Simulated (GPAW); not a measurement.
Consider NaYS2 (R-3m).

```cif
data_structure
_symmetry_space_group_name_H-M 'P 1'
_symmetry_Int_Tables_number 1
_cell_length_a 7.0060
_cell_length_b 7.0060
_cell_length_c 7.0060
_cell_angle_alpha 32.836
_cell_angle_beta 32.836
_cell_angle_gamma 32.836
_cell_volume 89.95
loop_
_atom_site_label
_atom_site_type_symbol
_atom_site_fract_x
_atom_site_fract_y
_atom_site_fract_z
_atom_site_occupancy
Y1 Y 0.50000 0.50000 0.50000 1
S2 S 0.75740 0.75740 0.75740 1
S3 S 0.24260 0.24260 0.24260 1
Na4 Na 0.00000 0.00000 0.00000 1
```

Absorber: atom 2, with 3 Y at 2.74 Å and 3 Na at 2.91 Å (distorted octahedral, site symmetry 3m). Method: GPAW, LDA, full core hole (charged cell), 12-atom cell with 6.9 Å between holes, 3×3×3 k points, dipole transitions, Gaussian full width 0.9 eV up to 4 eV, rising linearly to 3.5 eV at 25 eV.

Question: What does the S K edge look like?

Main maxima up to 24 eV above the zero (height): 1.1 eV (0.70), 3.5 eV (1.60), 6.0 eV (1.77), 11.9 eV (0.96), 15.2 eV (1.03) and 20.3 eV (0.92). A K edge sees empty p states; the first features are S p mixed into the empty d states of the Y neighbours, and the broad ones above probably into the cations' higher empty bands. The total-energy difference plus the lowest empty eigenvalue puts the zero at 2473.85 eV. One term is added: -16.82 eV, since the hole is spin-paired here and a spin-polarised one costs that much less in the free atom (computed apart). The photon energy is then 2457.03 eV. The functional and the charged cell's background leave an error in such absolute values: in the free atom LDA prices this hole 9.1 eV below PBE (computed apart), and PBE is itself good to a few eV.

The S K spectrum (energy from the lowest empty level; intensity scaled to a mean of 1 over the first 20 eV; polarised curves are means over the symmetry-equivalent atoms):

```
E (eV)  isotropic  ε ⊥ c  ε ∥ c
 -2.00       0.00   0.00   0.00
 -1.25       0.00   0.00   0.00
 -0.50       0.04   0.02   0.08
  0.25       0.31   0.22   0.50
  1.00       0.69   0.66   0.74
  1.75       0.71   0.71   0.70
  2.50       1.02   1.18   0.71
  3.25       1.52   1.82   0.93
  4.00       1.34   1.22   1.60
  4.75       1.62   1.34   2.19
  5.50       1.72   1.56   2.02
  6.25       1.75   1.93   1.39
  7.00       1.42   1.59   1.06
  7.75       1.04   1.13   0.85
  8.50       0.88   0.97   0.70
  9.25       0.73   0.73   0.72
 10.00       0.71   0.65   0.82
 10.75       0.79   0.74   0.88
 11.50       0.93   0.90   0.99
 12.25       0.94   0.87   1.07
 13.00       0.85   0.74   1.08
 13.75       0.88   0.79   1.07
 14.50       0.99   0.96   1.03
 15.25       1.03   1.06   0.96
 16.00       0.95   1.01   0.83
 16.75       0.81   0.86   0.70
 17.50       0.72   0.75   0.67
 18.25       0.74   0.75   0.73
 19.00       0.83   0.83   0.83
 19.75       0.90   0.90   0.91
 20.50       0.92   0.92   0.92
 21.25       0.88   0.89   0.87
 22.00       0.83   0.84   0.82
 22.75       0.81   0.82   0.80
 23.50       0.85   0.85   0.85
 24.25       0.93   0.92   0.96
 25.00       1.05   1.03   1.08
 25.75       1.15   1.15   1.16
 26.50       1.21   1.24   1.16
 27.25       1.21   1.26   1.09
 28.00       1.14   1.22   0.99
 28.75       1.03   1.10   0.88
 29.50       0.91   0.97   0.80
 30.25       0.82   0.85   0.75
 31.00       0.77   0.78   0.76
 31.75       0.77   0.75   0.81
```

The mesh is coarse (0.37 Å⁻¹ between points), so small maxima may be mesh ripples. The structure is a published determination, not relaxed.

What the underlying runs cost (GPAW, LDA, NaYS2, cutoff 500 eV), all on 4 MPI ranks of Intel Xeon 6975P-C (Granite Rapids), shared host:

| run | atoms | k-mesh | spectrum's k-mesh | empty bands | core hole | wall time |
| --- | --- | --- | --- | --- | --- | --- |
| SCF | 4 | 7×7×7 | – | – | – | 41 s |
| core-level spectrum | 12 | 2×2×2 | 3×3×3 | 178 | FCH | 2.1 min |

[Banner, clock and machine lines of the logs are left out without a mark of their own.]

[Logs are printed without paths, hosts, clocks, repeated set-up lines and the standing remarks that a program may print on its own settings, such as how far it seeks lower states.]

[Hosts, paths, dates, database ids (printed as entryN), source tags and the programs' standing remarks are cut or masked in the printed files.]

[Lists of maxima count a maximum above −3 eV only where it reaches 4 % of the highest in the window and stands out from its surroundings by 2 % of it (1.5 % where it reaches 55 %); shoulders and weaker maxima are passed over, and of the rest the first, up to two pre-edge ones and the few strongest are named.]
